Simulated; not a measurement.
## Phonon transport in PbSe (Clausthalite, Fm-3m)

How well does the lattice of PbSe (Clausthalite) conduct heat?

Experimental results on record:
- thermal conductivity 2 W/m/K near room temperature (given in “Combining the AFLOW GIBBS and Elastic Libraries to efficiently and robustly screen thermo-mechanical properties of solids”, 2017, arXiv:1611.05714)
- thermal conductivity 2 W/m/K near room temperature (given in “Predicting the lattice thermal conductivity of solids by solving the Boltzmann transport equation: AFLOW - AAPL an automated, accurate and efficient framework”, 2017, arXiv:1611.05481)

Main program and level: unnamed code; DFT LDA, scalar-relativistic, plane waves, PAW; PAW set soft_1.

### Step 1. The structure

Symmetry: Fm-3m, No. 225, cubic system. The conventional cell has a = 6.121 Å, b = 6.121 Å, c = 6.121 Å, α = 90.00°, β = 90.00°, γ = 90.00°. Nearest to Pb lie 6 Se at 3.06 Å. Se has 6 Pb at 3.06 Å nearest. Farther neighbours and most contacts between anions are not listed.

### Step 2. A first coarse run

Before spending time, one coarse run tells the gap and the pressure of the starting cell.

input.yaml

```yaml
crystal:
  lattice:
    - [0.0, 3.06065, 3.06065]
    - [3.06065, 0.0, 3.06065]
    - [3.06065, 3.06065, 0.0]
  atoms:
    - { symbol: Pb, position: [0.0, 0.0, 0.0] }
    - { symbol: Se, position: [0.5, 0.5, 0.5] }
kpoints:
  mp_grid: { grid: [6, 6, 6] }
hamiltonian:
  xc: lda
  pseudopotentials: { kind: paw, paw: { folder: soft_1 }, xc_functional: pbe }
scf:
  occupations: { method: gaussian, width: 0.1 }
  lower_state_search: "off"
output:
  forces: true
  stress: true
  eigenvalues: true
```

The run is started by

```
$ dft run input.yaml --threads 18 --pin off --max-ram 92160MiB --backend cuda --events-out ev --progress --plain --runs-dir out
```

Numbers of over 12 decimals in the logs are rounded to 6 here.

What it wrote:

```text
Engine: dft, aarch64-unknown-linux-gnu
Pseudopotentials: kind: paw
Pseudopotential: Pb, paw, valence charge 14, recommended cutoff 420 eV (normal), soft_1/Pb.paw
Pseudopotential: Se, paw, valence charge 16, recommended cutoff 420 eV (normal), soft_1/Se.paw
Functional definition: SPW92
  exchange = slater_x
  correlation = pw_c
device memory: the entry about to start is reckoned to put 0.8 GiB on a device that reports 182.5 GiB free
GPU FFT provider: cuFFT
GPU libraries: cuBLAS 13.8.1, cuFFT 12.4.0, cuSOLVER 12.3.2
GPU matrix products: emulated (plane waves: as basis.precision tells), large ones in fixed point in workspaces of 1.00 GiB
Crystal: 2 atoms, lattice volume = 57.342 Å³
Basis set: ecut = 420 eV, 1139 PW (Γ)
Bands: 19, of which v1, the nominal top of the filled ones, is band 15 counted from 1 (14 counted from 0)
Symmetry: 48 space group operations
Space group: Fm-3m (ITA 225), of the structure as read, at distance tolerance 3.9e-5 Å
k-points: 16 of 216
Non-local potential: Pb, projectors of the file, l = 0: 2, l = 1: 2, l = 2: 2, l = 3: 1
Non-local potential: Se, projectors of the file, l = 0: 2, l = 1: 2, l = 2: 3, l = 3: 1
PAW form: soft (Blöchl's): semilocal exchange-correlation on the pseudo side does not see the compensation charge
PAW frozen core: Pb, regenerated for the run's functional, and the local potential with it (the file was generated under x = pbe(κ = 0.804, μ = 0.219515), c = pbe(β = 0.066725))
PAW frozen core: Se, regenerated for the run's functional, and the local potential with it (the file was generated under x = pbe(κ = 0.804, μ = 0.219515), c = pbe(β = 0.066725))
PAW one-centre angular grid: Pb, 590 points (default); XC on 64 Gauss nodes
PAW one-centre angular grid: Se, 590 points (default); XC on 64 Gauss nodes
Initial density: superposition of atomic densities (chi_scale 0.1, normalization cell, long waves kept (reshape's long-wave potential 0.00 eV rms))
Initial wavefunctions: pseudopotential atomic-orbital guess
GPU buffer pool allocated for 27000 grid points (all kernels)
GPU transforms: local potential and band sums: pruned to the plane-wave sphere, on 30×30×30
Functional: x = slater, c = lda
SCF iter   1: F=—  HF=-16988.544906 eV  |F-HF|=—  |Δ(HF+E_count)|=         —  Δρ=2.00e-2  dr2=3.67e-1  ethr=3.10e-3  ⟨swp⟩=6.2  Hψ=1509  notcnv=0
preconditioner: auto → none  [insulator: Δε(μ)=0.396 eV  Ē_g=15.150 eV  σ=0.100 eV  W_gap=0.99  n_scr=14 (ndim 8)  ℏωp=21.9 eV  f_vac=0.000  D(μ)=0.01/eV (n_scr^D=0)  ε∞_Penn≈3.1]
SCF iter   2: F=—  HF=-16988.463693 eV  |F-HF|=—  |Δ(HF+E_count)|=   8.12e-2  Δρ=9.68e-3  dr2=8.24e-2  ethr=1.22e-3  ⟨swp⟩=2.0  Hψ=487  notcnv=0
SCF iter   3: F=—  HF=-16988.441774 eV  |F-HF|=—  |Δ(HF+E_count)|=   2.19e-2  Δρ=9.77e-4  dr2=3.66e-4  ethr=2.75e-4  ⟨swp⟩=2.0  Hψ=416  notcnv=0
SCF iter   4: F=—  HF=-16988.441538 eV  |F-HF|=—  |Δ(HF+E_count)|=   2.36e-4  Δρ=2.97e-4  dr2=1.92e-5  ethr=1.22e-6  ⟨swp⟩=2.0  Hψ=672  notcnv=0
SCF iter   5: F=—  HF=-16988.441569 eV  |F-HF|=—  |Δ(HF+E_count)|=   3.08e-5  Δρ=8.32e-5  dr2=2.50e-6  ethr=6.40e-8  ⟨swp⟩=2.0  Hψ=544  notcnv=0
SCF iter   6: F=-16988.441568 eV  HF=-16988.441568 eV  |F-HF|=4.21e-8  |Δ(HF+E_count)|=   6.21e-7  Δρ=2.08e-5  dr2=7.63e-8  ethr=3.33e-10  ⟨swp⟩=4.1  Hψ=1681  notcnv=0
SCF 1 converged in 6 iterations: F = -16988.441568 eV  dr2 = 7.63e-8
  greatest PAW one-centre occupation: 1.000 electrons in one spin orbital (limit 2), on the Se atom at site 1 (counted from 0), in its partial waves of l = 2
SCF converged after 6 iterations
Free energy (F): -16988.441568 eV
Harris-Foulkes:  -16988.441568 eV  (|F-HF|=4.21e-8)
Internal energy: -16988.440740 eV  (E = F + TS)
E sigma→0 (E₀):  -16988.441154 eV
Entropy (-TS):   -0.000829 eV (-0.414 meV/atom)
Fermi energy:    8.676194 eV
--- Per-component energies (eV) ---
  E_band       = -438.781050
  E_kinetic    = 403.349720
  E_local      = -3728.413182  (includes V_loc(G=0)·N_el)
  E_nonlocal   = -40.942706
  E_hartree    = 1810.190639
  E_xc         = -289.776533
  E_vxc        = -230.085452  (∫ρ·V_xc dr)
  E_paw        = -12133.280788  (= ΣΔE_a)
  E_vpaw       = -463.071866  (= ΣTr[D̂ρ^β])
  E_aug_tail   = -0.000366  (compensation charges beyond the density's cutoff)
  E_ewald      = -3011.707258
  E_core_change = 2.139736  (= ΣΔE_core)
  E_smearing   = -0.000829  (= −TS)
  E_closure    = 0.000000  (closes the sum)
  Σ components = -16988.441568   (vs F -16988.441568, Δ=0.00e0)
--- Forces (eV/Å), atoms counted from 1 ---
  atom   1  Pb     0.00000000    -0.00000000     0.00000000
  atom   2  Se    -0.00000000     0.00000000    -0.00000000
  max |Σ_I F_I| component: 4.08e-24 eV/Å
--- Stress (GPa, compression-positive) ---
       -2.187211       0.000000      -0.000000
        0.000000      -2.187211       0.000000
        0.000000      -0.000000      -2.187211
  P = ⅓ Tr σ = -2.1872 GPa (-21.872 kbar)
--- Band table (eV; the first three rows and the last of 16) ---
  k-point 0: bands = [... 11 lower, 2.1551, 6.7474, 6.7474, 6.7474, 13.2085, 13.2085, 13.2085, 15.1155]
  k-point 1: bands = [... 11 lower, 1.5208, 6.8221, 6.8221, 7.1717, 11.6344, 12.1815, 12.1815, 14.8611]
  k-point 2: bands = [... 11 lower, 0.3368, 7.0253, 7.0253, 7.8919, 9.8500, 10.8089, 10.8089, 15.6070]
  k-point 15: bands = [... 11 lower, 0.6133, 3.9638, 4.8249, 6.9699, 11.4710, 12.9240, 14.0069, 15.0698]
```

Wall time 1.9 s (1 × NVIDIA GB200 with 18 threads of Arm Neoverse V2, shared host); peak memory 1.1 GiB.

The column dr2 measures how far the density is from self-consistency, as an energy; F and HF (Harris–Foulkes) agree once it is small.

Numbers from this step:

```yaml
pressure: -2.187 GPa
volume_per_atom: 28.67 Å³/atom
gap_on_the_k_mesh: 0.1923 eV
```

The start is under -2.2 GPa at this level and looks like an insulator or semiconductor on this mesh.

### Step 3. Finding the static equilibrium

Phonons are second derivatives about a minimum, so cell and atoms are relaxed first, inside the symmetry of the start.

input.yaml, the sections that differ from step 2:

```yaml
kpoints:
  mp_grid: { grid: [10, 10, 10] }
scf:
  occupations: { method: gaussian, width: 0.01 }
  lower_state_search: "off"
relax:
  adjacent_minimum: "off"
  f_tol: 0.005
  max_steps: 80
  cell: { stress_tol: 0.05 }
# crystal, hamiltonian, output: as in step 2
```

What it wrote:

```text
[...]
Crystal: 2 atoms, lattice volume = 57.342 Å³
Basis set: ecut = 420 eV, 1139 PW (Γ)
Bands: 19, of which v1, the nominal top of the filled ones, is band 15 counted from 1 (14 counted from 0)
Symmetry: 48 space group operations
[...]
k-points: 47 of 1000
[...]
SCF iter   1: F=—  HF=-16988.540240 eV  |F-HF|=—  |Δ(HF+E_count)|=         —  Δρ=2.02e-2  dr2=3.74e-1  ethr=3.10e-3  ⟨swp⟩=6.7  Hψ=4508  notcnv=0
[...]
SCF iter   2: F=—  HF=-16988.458870 eV  |F-HF|=—  |Δ(HF+E_count)|=   8.14e-2  Δρ=9.65e-3  dr2=8.21e-2  ethr=1.25e-3  ⟨swp⟩=2.0  Hψ=1439  notcnv=0
[...]
SCF iter   6: F=-16988.436965 eV  HF=-16988.436965 eV  |F-HF|=2.22e-9  |Δ(HF+E_count)|=   2.28e-8  Δρ=1.41e-5  dr2=2.98e-8  ethr=3.33e-10  ⟨swp⟩=5.9  Hψ=4430  notcnv=0
SCF 1 converged in 6 iterations: F = -16988.436965 eV  dr2 = 2.98e-8
[...]
relax step   1: F+E_penalty+E_count = -16988.43696518 eV  Δ(F+E_penalty+E_count) = +0.000e0 eV  max|allowed force component| = 3.016e-25 eV/Å  Δτ_max = 0.0000 Å  P = -2.100 GPa  Ω = 57.342 Å³  (6 SCF iters, dr2 threshold 1.00e-7 eV, accepted)
[...]
Crystal: 2 atoms, lattice volume = 53.998 Å³
Basis set: ecut = 420 eV, 1067 PW (Γ)
[...]
iter 1 solved again at ethr=4.57e-6 eV; its pass at ethr=3.10e-3 eV (dr2=1.37e-3 eV) is discarded
[...]
SCF iter   2: F=—  HF=-16988.448184 eV  |F-HF|=—  |Δ(HF+E_count)|=   2.75e-4  Δρ=6.56e-4  dr2=2.87e-4  ethr=4.32e-6  ⟨swp⟩=2.0  Hψ=1108  notcnv=0
[...]
SCF iter   6: F=-16988.448137 eV  HF=-16988.448137 eV  |F-HF|=2.18e-10  |Δ(HF+E_count)|=   3.91e-9  Δρ=8.30e-7  dr2=3.39e-10  ethr=1.20e-11  ⟨swp⟩=1.0  Hψ=2681  notcnv=0
SCF 2 converged in 6 iterations: F = -16988.448137 eV  dr2 = 3.39e-10
relax step   2: F+E_penalty+E_count = -16988.44813661 eV  Δ(F+E_penalty+E_count) = -1.117e-2 eV  max|allowed force component| = 4.719e-26 eV/Å  Δτ_max = 0.0000 Å  P = +1.200 GPa  Ω = 53.998 Å³  energy of the carried Pulay correction = +5.148e-4 eV  (6 SCF iters, dr2 threshold 2.00e-7 eV, accepted)
[...]
Crystal: 2 atoms, lattice volume = 55.168 Å³
[...]
SCF iter   4: F=-16988.452260 eV  HF=-16988.452260 eV  |F-HF|=6.91e-9  |Δ(HF+E_count)|=   8.26e-7  Δρ=1.63e-5  dr2=5.58e-8  ethr=6.67e-10  ⟨swp⟩=4.6  Hψ=4709  notcnv=0
SCF 3 converged in 4 iterations: F = -16988.452260 eV  dr2 = 5.58e-8
relax step   3: F+E_penalty+E_count = -16988.45225968 eV  Δ(F+E_penalty+E_count) = -4.123e-3 eV  max|allowed force component| = 4.481e-25 eV/Å  Δτ_max = 0.0000 Å  P = -0.031 GPa  Ω = 55.168 Å³  energy of the carried Pulay correction = +3.296e-4 eV  (4 SCF iters, dr2 threshold 2.00e-7 eV, accepted)
[...]
SCF iter   1: F=—  HF=-16988.451942 eV  |F-HF|=—  |Δ(HF+E_count)|=         —  Δρ=4.28e-5  dr2=1.56e-7  ethr=1.10e-8  ⟨swp⟩=4.0  Hψ=7600  notcnv=0
[...]
SCF iter   2: F=—  HF=-16988.451942 eV  |F-HF|=—  |Δ(HF+E_count)|=   1.40e-8  Δρ=2.13e-5  dr2=3.91e-8  ethr=5.20e-10  ⟨swp⟩=2.0  Hψ=1586  notcnv=0
[...]
SCF iter   5: F=-16988.451942 eV  HF=-16988.451942 eV  |F-HF|=7.28e-12  |Δ(HF+E_count)|=  2.98e-10  Δρ=2.58e-7  dr2=1.65e-11  ethr=1.00e-12  ⟨swp⟩=4.9  Hψ=4866  notcnv=0
SCF 4 converged in 5 iterations: F = -16988.451942 eV  dr2 = 1.65e-11
relax step   4: F+E_penalty+E_count = -16988.45194165 eV  Δ(F+E_penalty+E_count) = +3.180e-4 eV  max|allowed force component| = 1.893e-29 eV/Å  Δτ_max = 0.0000 Å  P = -0.033 GPa  Ω = 55.168 Å³  stress off target by 3.26e-2 GPa  SCF on the basis re-selected at this cell (its energy is not comparable with the rows above)  (5 SCF iters)
basis re-selected at this cell: Δ(F+E_penalty+E_count) = +3.180e-4 eV, ΔP = -0.001 GPa vs the last step (what re-selecting the basis moved, of the pressure what is left beyond the Pulay correction that the steps carried, after the strain that the cell walked since its last selection, with what the two solves' SCF thresholds leave and, on support functions, any second-order correction that the steps lacked; it is no m [...]
SCF converged after 5 iterations
Free energy (F): -16988.451942 eV
[...]
Internal energy: -16988.451942 eV  (E = F + TS)
E sigma→0 (E₀):  -16988.451942 eV
Fermi energy:    9.288022 eV
[...]
--- Stress (GPa, compression-positive) ---
       -0.032617      -0.000000      -0.000000
       -0.000000      -0.032617      -0.000000
       -0.000000      -0.000000      -0.032617
  P = ⅓ Tr σ = -0.0326 GPa (-0.326 kbar)
--- Band table (eV; the first three rows and the last of 47) ---
  k-point 0: bands = [... 11 lower, 2.8591, 7.2143, 7.2143, 7.2143, 13.9346, 13.9346, 13.9346, 15.6754]
  k-point 1: bands = [... 11 lower, 2.5700, 7.2432, 7.2432, 7.4195, 13.1387, 13.4451, 13.4451, 15.4965]
  k-point 2: bands = [... 11 lower, 1.8774, 7.3292, 7.3292, 7.8706, 11.8747, 12.5164, 12.5164, 15.4695]
  k-point 46: bands = [... 11 lower, 1.0245, 4.4480, 5.0020, 7.9898, 11.4910, 13.7529, 14.5168, 16.2368]
--- Relaxed structure (3 steps of the walk, 3 accepted, 1 SCFs on fresh bases) ---
  F+E_penalty+E_count = -16988.45194165 eV   max|allowed force component| = 1.893e-29 eV/Å   (the final SCF, on the basis selected at the relaxed cell)
  cell:  # Å, volume = 55.1676 Å³
    - [0, 3.021469, 3.021469]
    - [3.021469, 0, 3.021469]
    - [3.021469, 3.021469, 0]
  atoms:
    - { symbol: Pb, position: [0, 0, 0] }
    - { symbol: Se, position: [0.500000, 0.500000, 0.500000] }
```

Run time: 2.7 s. Hardware: 1 × NVIDIA GB200 with 18 threads; peak memory 1.1 GiB.

The steps of the relaxation:

| step | energy less that of the first step (eV) | largest force component (eV/Å) | pressure (GPa) | volume (Å³) |
| --- | --- | --- | --- | --- |
| 1 | 0.0000 | 0.0000 | -2.10 | 57.34 |
| 2 | -0.0112 | 0.0000 | 1.20 | 54.00 |
| 3 | -0.0153 | 0.0000 | -0.03 | 55.17 |
| 4* | -0.0150 | 0.0000 | -0.03 | 55.17 |

Relaxation steps marked * repeat the geometry before them on a plane-wave basis chosen anew for their cell, so energy and pressure can jump there.

Forces are held to the 48 operations that the run works with; a distortion that breaks them can't arise in this run.

| conventional cell, symmetrised | before | after | change |
| --- | --- | --- | --- |
| a (Å) | 6.121 | 6.043 | -1.3 % |
| b (Å) | 6.121 | 6.043 | -1.3 % |
| c (Å) | 6.121 | 6.043 | -1.3 % |
| volume (Å³/atom) | 28.67 | 27.58 | -3.8 % |

Final coordinates:

```xyz
2
Lattice="0.0000 3.0215 3.0215 3.0215 0.0000 3.0215 3.0215 3.0215 0.0000" Properties=species:S:1:pos:R:3 pbc="T T T"
Pb    0.0000    0.0000    0.0000
Se    3.0215    3.0215    3.0215
```

This step gave:

```yaml
pressure: -0.03262 GPa
volume_per_atom: 27.58 Å³/atom
gap_on_the_k_mesh: 0.05845 eV
```

The relaxation ends with a pressure of -0.03 GPa.

### Step 4. Relaxing to small residual forces and stress

The thresholds are tightened for a last relaxation ahead of the phonons, and where mesh or smearing change with them the cell follows.

input.yaml, the sections that differ from step 3:

```yaml
crystal:
  lattice:
    - [0.0, 3.0214690527, 3.0214690527]
    - [3.0214690527, 0.0, 3.0214690527]
    - [3.0214690527, 3.0214690527, 0.0]
  atoms:
    - { symbol: Pb, position: [0.0, 0.0, 0.0] }
    - { symbol: Se, position: [0.5, 0.5, 0.5] }
kpoints:
  mp_grid: { grid: [12, 12, 12] }
relax:
  adjacent_minimum: "off"
  f_tol: 0.001
  max_steps: 60
  cell: { stress_tol: 0.01 }
# hamiltonian, scf, output: as in step 3
```

What it wrote:

```text
[...]
Crystal: 2 atoms, lattice volume = 55.168 Å³
Basis set: ecut = 420 eV, 1067 PW (Γ)
Bands: 19, of which v1, the nominal top of the filled ones, is band 15 counted from 1 (14 counted from 0)
Symmetry: 48 space group operations
[...]
k-points: 72 of 1728
[...]
k-point 71: bands = [... 11 lower, 0.9759, 4.7181, 4.7181, 8.4065, 11.0081, 14.1517, 14.1517, 16.9940]
--- Relaxed structure (3 steps of the walk, 3 accepted, 1 SCFs on fresh bases) ---
[...]
cell:  # Å, volume = 55.1399 Å³
    - [0, 3.020963, 3.020963]
    - [3.020963, 0, 3.020963]
    - [3.020963, 3.020963, 0]
  atoms:
    - { symbol: Pb, position: [0, 0, 0] }
    - { symbol: Se, position: [0.5, 0.5, 0.5] }
[key lines of the parts left out:]
SCF converged after 4 iterations
Free energy (F): -16988.451681 eV
Fermi energy:    9.296230 eV
P = ⅓ Tr σ = -0.0001 GPa (-0.001 kbar)
```

The job ended after 2.9 s (1 × NVIDIA GB200 with 18 threads; peak memory 1.1 GiB).

Little changed from the start: no atom moved by 0.005 Å and no cell edge by 0.1 %.

This step gave:

```
pressure          : -5.93e-5 GPa
volume per atom   : 27.57 Å³/atom
gap on the k-mesh : 0.05651 eV
```

The residual pressure is -5.9e-5 GPa, small enough for phonons.

(Part 1 of 3 ends here.)

[Logs are printed without paths, hosts, clocks, repeated set-up lines and the standing remarks that a program may print on its own settings, such as how far it seeks lower states.]

[Hosts, paths, dates, database ids (printed as entryN), source tags and the programs' standing remarks are cut or masked in the printed files.]

[A step with changed settings may run another functional than the one named; its input shows which.]
